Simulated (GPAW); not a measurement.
Records of electronic-structure calculations.

## AlN (P6_3/mmc): one start, several treatments of the self-energy

Symmetry: P6_3/mmc, No. 194, hexagonal system. The conventional cell has a = 3.312 Å, b = 3.312 Å, c = 4.188 Å, α = 90.00°, β = 90.00°, γ = 120.00°. Al has 5 N at 1.91 to 2.09 Å nearest. Nearest to N lie 5 Al at 1.91 to 2.09 Å. Farther neighbours and most contacts between anions are not listed.

```
method                                  : DFT, LDA, plane waves, PAW (and 3 further levels or steps)
program                                 : GPAW 26.7.0
settings of one run                     : cutoff 600 eV, GPAW PAW setups 1.2.1 data release, 3×3×4 k-mesh, nbands 265
cost                                    : 6 runs, 2.5 min in all on 4 MPI ranks of Arm Neoverse V1, shared host (the runs of this entry)
notes                                   : The cell and positions are those that the Materials Project relaxed with its own functionals (PBE, PBE+U or r2SCAN), kept fixed. This is not the form that AlN usually takes at ambient conditions. Bands and cutoff are finite, so the gap is not at the basis limit. The miss can reach some tenths of an eV and take either sign; the mesh is an error of its own. The 3×3×4 mesh is coarse for this cell, which bears on the long-range parts of exchange and screening.
G0W0, Godby-Needs plasmon pole          : 4.576 eV
one-shot HSE06                          : 4.585 eV
G0W0, extrapolated in the cutoff        : 4.789 eV
one-shot PBE0                           : 5.219 eV
G0W0, full frequency, Hilbert transform : 4.624 eV
known limits                            : not at the basis limit; coarse k mesh
```

One-shot HSE06: +0.009 eV against G0W0, Godby-Needs plasmon pole. G0W0, extrapolated in the cutoff: +0.213 eV against G0W0, Godby-Needs plasmon pole, at other bands or cutoff, so not like for like.

[Paths, hosts, dates, memory and timing lines, banners, echoed tables and standing remarks are left out of the program output.]

[Logs are printed without paths, hosts, clocks, repeated set-up lines and the standing remarks that a program may print on its own settings, such as how far it seeks lower states.]

[Runs of the session that timed out or met a known fault of the program may be left out.]

[Hosts, paths, dates, database ids (printed as entryN), source tags and the programs' standing remarks are cut or masked in the printed files.]
